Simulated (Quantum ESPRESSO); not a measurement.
Two runs for the Sb K edge of atom 2 in NdSb (P4/mmm). Run A: Quantum ESPRESSO XSpectra, PBE, excited-electron core hole (neutral cell), 8-atom cell with 6.2 Å between holes, 5×5×5 k points, dipole transitions, Lorentzian half width 0.4 eV, without spin-orbit coupling. Run B differs in one choice.

Energy from the energy zero of the input (xe0, at the border of filled and empty states); intensity scaled to a mean of 1 over the first 20 eV:

```tsv
E (eV)	A	B
-2.0	0.06	0.07
-1.5	0.09	0.09
-1.0	0.13	0.13
-0.5	0.22	0.22
0.0	0.56	0.55
0.5	0.85	0.87
1.0	0.92	1.00
1.5	0.92	0.97
2.0	0.82	0.75
2.5	0.78	0.71
3.0	0.80	0.83
3.5	0.84	0.96
4.0	1.05	1.20
4.5	1.18	1.27
5.0	1.58	1.43
5.5	1.78	1.42
6.0	1.55	1.38
6.5	1.57	1.43
7.0	1.31	1.49
7.5	1.11	1.19
8.0	0.92	1.21
8.5	0.94	1.15
9.0	1.04	1.08
9.5	1.00	0.90
10.0	0.88	0.79
10.5	0.87	0.83
11.0	0.83	0.87
11.5	0.75	0.78
12.0	0.71	0.64
12.5	0.77	0.75
13.0	0.81	0.93
13.5	1.04	0.96
14.0	1.13	1.03
14.5	0.96	0.91
15.0	0.87	0.89
15.5	0.82	0.88
16.0	0.80	0.84
16.5	0.81	0.83
17.0	1.05	0.84
17.5	1.18	1.01
18.0	1.08	1.13
18.5	0.97	1.17
19.0	0.96	0.98
19.5	0.96	0.92
20.0	0.88	0.90
20.5	0.83	1.01
21.0	0.85	0.99
21.5	0.97	1.01
22.0	1.01	0.96
22.5	1.03	0.82
23.0	0.84	0.84
23.5	0.82	0.73
24.0	0.73	0.69
24.5	0.68	0.75
25.0	0.71	0.87
25.5	0.80	0.94
26.0	0.88	0.88
26.5	0.91	0.77
27.0	0.97	0.69
27.5	0.91	0.89
28.0	0.87	0.92
28.5	0.81	0.87
29.0	0.78	0.84
29.5	0.78	0.88
30.0	0.88	0.86
30.5	0.92	0.87
31.0	0.89	0.87
31.5	0.86	0.87
32.0	0.84	0.89
```

Q: What was changed?
a) the size of the supercell
b) the broadening
c) the plane-wave cutoff
d) the volume of the cell

(a): run B changes the supercell atoms from 8 to 4, and the k mesh follows the cell. The scaled spectrum changes by 12 % r.m.s. The highest intensity below 24 eV goes from 5.4 eV (1.88) to 5.2 eV (1.52). Other settings could leave a like mark; this is the one that was changed.

Measured cost of this study's runs, whether or not they are used above (PBE, NdSb, cutoff 40 Ry), all on 4 MPI ranks of AMD EPYC 9R14 (Zen 4), shared host:

| program | run | atoms | k-mesh | core hole | wall time |
| --- | --- | --- | --- | --- | --- |
| Quantum ESPRESSO's pw.x | SCF | 2 | 7×7×9 | – | 4.6 s |
| Quantum ESPRESSO's pw.x | SCF | 8 | 5×5×5 | XCH | 29 s |
| Quantum ESPRESSO's xspectra.x | absorption spectrum | 8 | 5×5×5 | XCH | 2.3 min |
| Quantum ESPRESSO's pw.x | SCF | 4 | 7×7×7 | XCH | 10 s |
| Quantum ESPRESSO's xspectra.x | absorption spectrum | 4 | 6×6×6 | XCH | 48 s |

Each time is that of one step. Some steps read the files of earlier runs, which need not all be listed here.

[Banner, clock and machine lines of the logs are left out without a mark of their own.]

[Logs are printed without paths, hosts, clocks, repeated set-up lines and the standing remarks that a program may print on its own settings, such as how far it seeks lower states.]

[Hosts, paths, dates, database ids (printed as entryN), source tags and the programs' standing remarks are cut or masked in the printed files.]

[Lists of maxima count a maximum above −3 eV only where it reaches 4 % of the highest in the window and stands out from its surroundings by 2 % of it (1.5 % where it reaches 55 %); shoulders and weaker maxima are passed over, and of the rest the first, up to two pre-edge ones and the few strongest are named.]

[This study's Quantum ESPRESSO runs used version 7.5.]
